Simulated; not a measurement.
# YSi2 after a short run at 150 K: spectral function in the small cell's zone, part 2 of 2

Wanted: the spectral function A(k,E) of YSi2 after a short run at 150 K along the parent's path.

DFT, LDA, plane-wave PAW, default files, scalar-relativistic.

So far. Step 2 (Dynamics at 150 K): Mean square displacement at the end: Y 0.0051 Å², Si 0.0089 Å².

## Step 3: Unfolding onto the small cell (continued)

Maxima picked by a test of local sharpness, so broad peaks and shoulders can be missing; peaks within 0.45 eV of a curve's cut are left out. Valence peaks, by row:

```
photon energy (eV)  binding energy (eV)  height (% of the maximum within 13 eV)  main shell  its share (%)
              21.2                 10.4                                   16.09        Y 4d          82.47
              21.2                  8.4                                   14.85        Y 4d          79.37
              21.2                  3.2                                    77.8        Y 4d          90.57
              21.2                 1.65                                     100        Y 4d          97.23
              21.2                  0.3                                   87.61        Y 4d          94.81
               150                 22.6                                   169.2        Y 4p          97.87
               150                 10.6                                   44.23       Si 3s          60.38
               150                 8.35                                    39.2       Si 3s          43.25
               150                 3.35                                     100       Si 3p          71.17
               150                 2.15                                   65.31        Y 4d          52.72
               150                  0.3                                   75.22        Y 4d          42.51
               900                 22.6                                   758.2        Y 4p          99.58
               900                10.65                                   67.25       Si 3s           67.4
               900                 8.45                                   50.32       Si 3s          57.42
               900                  3.3                                   92.02        Y 4d          52.94
               900                 1.65                                   88.39        Y 4d          77.99
               900                  0.3                                     100        Y 4d          58.89
              1487                 22.6                                    1102        Y 4p           99.7
              1487                 10.7                                   81.34       Si 3s          71.57
              1487                 8.45                                    58.3       Si 3s          63.56
              1487                  3.3                                   83.92        Y 4d          52.64
              1487                 1.65                                   82.73        Y 4d          75.54
              1487                  0.3                                     100        Y 4d          53.39
              9252                 22.6                                    1542        Y 4p          99.81
              9252                10.85                                     100       Si 3s          79.14
              9252                  8.5                                   64.71       Si 3s          78.13
              9252                 5.05                                   43.56       Si 3s          38.87
              9252                  1.6                                    33.2        Y 4d           41.3
              9252                  0.3                                   64.89       Si 3s          59.47
```

The intensity has structure finer than the step of the table below, so its rows give means over 2 eV, whole bins alone (the curve runs from -24.6 to 1.43 eV). Peaks (eV: height): Y L-beta2 -1.8: 100.0; Si K-beta -3.6: 99.9; Si K-beta, E along x -4.6: 92.1; Si K-beta, E along y -4.6: 92.2; Si K-beta, E along z -3.3: 185.

Shapes are the site's partial DOS without matrix elements, which overweights lines from ligand s bands. Intensity against emission energy less the core level's binding energy, zero at the Fermi level; means over each step; values in % of the unpolarised maximum:

```
emission energy less the core level's binding energy (eV)  Y L-beta2  Si K-beta  Si K-beta, E along x  Si K-beta, E along y  Si K-beta, E along z  Si L2,3
                                                      -22       1.25       2.74                  2.45                  2.46                  3.30     1.73
                                                      -20       1.06       1.01                 0.990                 0.993                  1.04    0.953
                                                      -18       1.25      0.780                 0.861                 0.862                 0.616     1.27
                                                      -16       1.85       1.02                  1.22                  1.22                 0.618     2.48
                                                      -14       3.57       2.04                  2.65                  2.65                 0.830     9.30
                                                      -12       9.81       8.10                  11.4                  11.4                  1.50     66.4
                                                      -10       16.3       16.0                  22.9                  22.8                  2.25     75.6
                                                       -8       18.3       24.7                  34.4                  34.3                  5.40     52.9
                                                       -6       28.1       50.0                  58.2                  58.2                  33.7     26.4
                                                       -4       60.4       92.7                  74.4                  74.6                   129     11.1
                                                       -2       94.9       45.4                  22.4                  22.4                  91.3     9.11
                                                        0       58.8       22.6                  17.9                  17.9                  31.1     22.1
```

Sums over each group's atoms; left-over states aren't shared out by site. Site centres, by row:

```
group  element  shell  occupied states  centre of occupied part (eV)  centre up to the window's top (eV)
    Y        Y     5s            2.903                        -7.356                              -3.341
    Y        Y     4p            46.59                        -22.61                              -22.61
    Y        Y     4d            19.53                        -3.442                              -1.289
   Si       Si     3s            17.53                        -8.858                              -7.124
   Si       Si     3p            46.77                        -5.088                              -4.237
```

Recipe: projected DOS times atomic cross section and asymmetry factor (linear light, 54.7° from the polarisation), occupied states only, Fermi edge at 77 K, a Lorentzian width of 0.2 eV growing by 0.08 eV per eV of binding energy, and a resolution of 0.35 eV. Curves are cut 10 eV under the photon energy, above any shell that the free atom's threshold puts out of reach, or at the lower edge of the window: 11.2 eV at 21.2 eV, 24.6 eV at 150 eV, 24.6 eV at 900 eV, 24.6 eV at 1486.7 eV and 24.6 eV at 9251.7 eV. A star in tables and legends marks shells that hold the states left over by the projection (1.1 % of the filled ones), a stand-in for orbitals that the files don't project on. Matrix elements of the solid and inelastic losses aren't modelled, nor non-dipole terms, which matter above 3 keV.

Share of each shell in the spectrum's area (%), by photon energy:

```
shell  21.2 eV  150 eV  900 eV  1486.7 eV  9251.7 eV
Si 3s      1.9    13.2     8.6        8.2        8.7
Si 3p      7.4    29.5     5.9        3.6        0.7
 Y 4p      0.0    42.4    74.7       80.7       87.8
 Y 4d     90.3    14.3    10.2        6.9        1.2
```

Cross sections used, in Mb an electron:

```
shell  21.2 eV  150 eV  900 eV  1486.7 eV  9251.7 eV
Si 3s     0.13   0.041  0.0016     5.3e-4     4.8e-6
Si 3p     0.15   0.034  4.1e-4     8.8e-5     1.4e-7
 Y 4p        -   0.051  0.0055     0.0021     1.9e-5
 Y 4d      4.2   0.040  0.0017     4.0e-4     5.8e-7
```

States with weight above 0.08 nearest the zero at Γ of the zone, within the window kept, -9.0 to 2.5 eV (levels that the program groups as degenerate share a row):

```
E (eV)  weight, total
 -3.01           0.17
 -2.20           0.48
 -1.87           0.48
 -0.04           0.86
  1.13           0.86
  1.22           0.88
  1.26           0.17
  2.31           0.09
  2.48           0.83
  2.52           0.76
```

States with weight above 0.08 nearest the zero at M of the zone, within the window kept, -9.0 to 2.5 eV (levels that the program groups as degenerate share a row):

```
E (eV)  weight, total
 -3.32           0.09
 -3.26           0.24
 -2.68           0.97
  0.34           0.77
  0.67           0.10
  1.19           0.29
  1.22           0.64
  2.09           0.52
  2.11           0.10
  2.13           0.33
```

States with weight above 0.08 nearest the zero at K of the zone, within the window kept, -9.0 to 2.5 eV (levels that the program groups as degenerate share a row):

```
E (eV)  weight, total
 -6.69           0.96
 -2.34           0.95
 -2.31           0.96
  0.86           0.90
  0.87           0.89
  1.61           0.46
  1.63           0.09
  1.70           0.35
```

States with weight above 0.08 nearest the zero at A of the zone, within the window kept, -9.0 to 2.5 eV (levels that the program groups as degenerate share a row):

```
E (eV)  weight, total
 -2.55           0.74
 -0.99           0.96
 -0.90           0.94
  0.56           0.67
  0.58           0.62
  0.64           0.36
  0.68           0.11
  0.75           0.10
  0.93           0.94
  2.18           0.89
```

At the Fermi level the DOS is 13.33 states/eV a cell, and on the broadened curves Y 4d holds 42 % of the total there.

## Step 4: The host crystal

System of this step: YSi2. It takes space group P6/mmm (No. 191, hexagonal). Conventional cell: a = 3.850 Å, b = 3.850 Å, c = 4.140 Å, α = 90.00°, β = 90.00°, γ = 120.00°. Nearest to Y lie 12 Si at 3.04 Å. Nearest to Si lie 3 Si at 2.22 Å and 6 Y at 3.04 Å. Farther neighbours are not listed.

The perfect host is the reference for the supercell.

File input.yaml:

```yaml
crystal:
  lattice:
    - [3.85, 0.0, 0.0]
    - [-1.925, 3.3341978046, 0.0]
    - [0.0, 0.0, 4.14]
  atoms:
    - { symbol: "Y", position: [0.0, 0.0, 0.0] }
    - { symbol: Si, position: [0.6666666667, 0.3333333333, 0.5] }
    - { symbol: Si, position: [0.3333333333, 0.6666666667, 0.5] }
kpoints:
  mp_grid: { grid: [12, 12, 10] }
  band_path:
    path:
      - [0.0, 0.0, 0.0]
      - [0.5, 0.0, 0.0]
      - [0.333333, 0.333333, 0.0]
      - [0.0, 0.0, 0.0]
      - [0.0, 0.0, 0.5]
      - [0.5, 0.0, 0.5]
      - [0.333333, 0.333333, 0.5]
    npoints: 11
scf:
  occupations: { method: fermi_dirac, width: 0.05 }
  n_extra_bands: 12
hamiltonian:
  xc: lda
  pseudopotentials: { kind: paw }
output:
  forces: true
  stress: true
  dos:
    projected: true
    de: 0.05
    e_range: [-30, 12]
    nscf_kmesh: { grid: [18, 18, 14] }
  fatbands: true
```

The run is started by

```bash
$ dft run input.yaml --threads 4 --pin off --max-ram 10240MiB --backend cpu --events-out ev --progress --plain --runs-dir out
```

Run time: 4.4 s. Hardware: 4 threads of AMD EPYC 7B13 (Zen 3), shared host; peak memory 0.49 GiB.

This step gave:

| Item | Value |
| --- | --- |
| free energy | -4964.5438 eV |
| energy at zero smearing | -4964.5366 eV |
| smearing term TS | 0.01446 eV |
| Fermi energy | 11.80 eV |
| symmetry operations | 24 |
| pressure | 5.026 GPa |
| DOS at the Fermi level | 1.589 states/eV/cell |

The electronic bands at the labelled points (eV, zero at the Fermi level; # counts the bands kept):

```
          point     #2     #3     #4     #5     #6     #7    #8    #9
              Γ  -3.37  -3.37  -3.12  -2.02  -0.04   1.19  1.19  2.47
0.45 of the way  -5.95  -3.73  -3.25  -1.89   0.12   1.79  1.82  1.98
              M  -9.16  -4.13  -3.31  -2.69   0.35   1.21  2.11  2.80
0.45 of the way  -9.04  -5.52  -3.11  -1.22  -0.94   1.86  2.51  2.87
              K  -9.25  -6.71  -2.33  -2.33   0.86   0.86  1.65  4.91
0.45 of the way  -6.90  -4.90  -3.23  -1.06   0.14   0.50  1.70  3.11
              Γ  -3.37  -3.37  -3.12  -2.02  -0.04   1.19  1.19  2.47
0.45 of the way  -5.04  -3.12  -3.12  -0.15  -0.15  -0.07  0.27  1.93
              A  -6.50  -2.65  -2.65  -0.95  -0.95   0.59  0.59  0.93
0.45 of the way  -5.66  -5.59  -3.96  -1.26  -0.49   1.37  1.43  2.55
              L  -8.24  -4.77  -3.58  -3.29  -0.34   2.65  4.07  4.17
0.45 of the way  -8.50  -5.19  -3.34  -3.26   0.78   2.19  3.66  4.09
              H  -9.44  -5.57  -3.08  -3.08   1.30   3.17  3.17  3.72
```

Of the projections kept (Y s, Y d, Si s, Si p, not projected), the largest for each band there; the rest of the weight can lie on other orbitals:

```
point         #2         #3         #4         #5         #6         #7         #8                  #9
    Γ  Si p 0.80  Si p 0.80  Si p 0.96   Y d 0.76  Si s 0.92  Si p 0.91  Si p 0.91            Y d 0.97
    M  Si p 0.50  Si p 0.98  Si p 0.56   Y d 0.61  Si p 0.91   Y d 0.90   Y d 0.40  not projected 1.00
    K  Si s 0.52  Si p 0.80  Si p 0.54  Si p 0.54   Y d 0.73   Y d 0.73   Y d 0.72  not projected 1.00
    Γ  Si p 0.80  Si p 0.80  Si p 0.96   Y d 0.76  Si s 0.92  Si p 0.91  Si p 0.91            Y d 0.97
    A  Si p 0.68  Si p 0.99  Si p 0.99   Y d 0.54   Y d 0.54   Y d 0.93   Y d 0.93           Si s 0.97
    L  Si p 0.55  Si p 0.80   Y d 0.45  Si p 0.93  Si s 0.48   Y d 0.63   Y d 0.99            Y d 0.72
```

Recipe: projected DOS times atomic cross section and asymmetry factor (linear light, 0° from the polarisation), occupied states only, Fermi edge at 300 K, a Lorentzian width of 0.2 eV growing by 0.03 eV per eV of binding energy, and a resolution of 0.6 eV. Curves are cut 10 eV under the photon energy, above any shell that the free atom's threshold puts out of reach, or at the lower edge of the window: 11.2 eV at 21.2 eV, 24.3 eV at 60 eV, 24.3 eV at 100 eV, 24.3 eV at 1486.7 eV and 24.3 eV at 9251.7 eV. Matrix elements of the solid and inelastic losses aren't modelled, nor non-dipole terms, which matter above 3 keV.

Share of each shell in the spectrum's area (%), by photon energy:

```
shell  21.2 eV  60 eV  100 eV  1486.7 eV  9251.7 eV
 Y 5s      0.1    0.5     0.8        0.6        1.9
 Y 4p      0.0   38.2    17.0       81.9       85.1
 Y 4d     88.2    5.9     2.3        5.6        0.8
Si 3s      3.4   19.3    25.6        9.1       11.6
Si 3p      7.8   36.0    54.3        2.7        0.4
```

Cross sections used, in Mb an electron:

```
shell  21.2 eV  60 eV  100 eV  1486.7 eV  9251.7 eV
 Y 5s    0.034  0.025   0.014     2.0e-4     4.8e-6
 Y 4p        -   0.17   0.062     0.0021     1.9e-5
 Y 4d      4.2  0.040   0.028     4.0e-4     5.8e-7
Si 3s     0.13   0.15   0.076     5.3e-4     4.8e-6
Si 3p     0.15   0.13   0.070     8.8e-5     1.4e-7
```

At this lattice the functional leaves a pressure of 5.0 GPa, which widens the bands against the functional's own equilibrium. At the Fermi level the DOS is 1.59 states/eV a cell, and on the broadened curves Y 4d holds 41 % of the total there.

## Step 5: What came out

| Item | Value |
| --- | --- |
| least gap of the main run, on its meshes and path | under 0.05 eV or none |
| weight of the stored levels near the edges (6 eV each way at most) held by levels of under half a state | 25 %, in 15.8 levels a point |
| strongest listed peak within 13 eV of the zero, at 1486.7 eV | 0.3 eV binding, mostly Y 4d |
| strongest listed peak within 13 eV of the zero, at 21.2 eV | 1.6 eV binding, mostly Y 4d |
| Y 4d centre of the filled part | -3.44 eV (2.4 states an atom) |

What this shows: In YSi2 after a short run at 150 K, 51 % of the unfolded weight of the stored levels near the edges (6 eV each way at most) lies in levels of weight 0.8 or more, which follow one band of the small cell, and 25 % in levels under 0.5; close or degenerate levels can share a band's weight without a visible splitting, and the cell has no clear gap on its mesh. At 21.2 eV the valence spectrum has its highest listed peaks within 10.8 eV at 0.3 eV (Y 4d), 1.6 eV (Y 4d) and 3.2 eV (Y 4d). At 1486.7 eV the valence spectrum has its highest listed peaks within 13 eV at 0.3 eV (Y 4d), 1.6 eV (Y 4d), 3.3 eV (Y 4d), 8.4 eV (Si 3s) and 10.7 eV (Si 3s), and the deeper Y 4p line at 22.6 eV is higher still (without the spin–orbit splitting that a measurement shows). The shell named is the one with most of the intensity, cross sections included, not always the one with most states there. Point labels of the unfolded spectra are those of the small cell's ideal zone; band tables of other cells use their own zones, and a strained cell shifts the points a little. One cell of 24 atoms and one direction of each star were sampled; over many such cells the split levels would merge into broadened bands.

[Logs are printed without paths, hosts, clocks, repeated set-up lines and the standing remarks that a program may print on its own settings, such as how far it seeks lower states.]

[Hosts, paths, dates, database ids (printed as entryN), source tags and the programs' standing remarks are cut or masked in the printed files.]

[Maps of the electrostatic potential energy from the program leave out the sawtooth potential of an applied field or a dipole correction, so their vacuum need not be flat; work functions include it.]
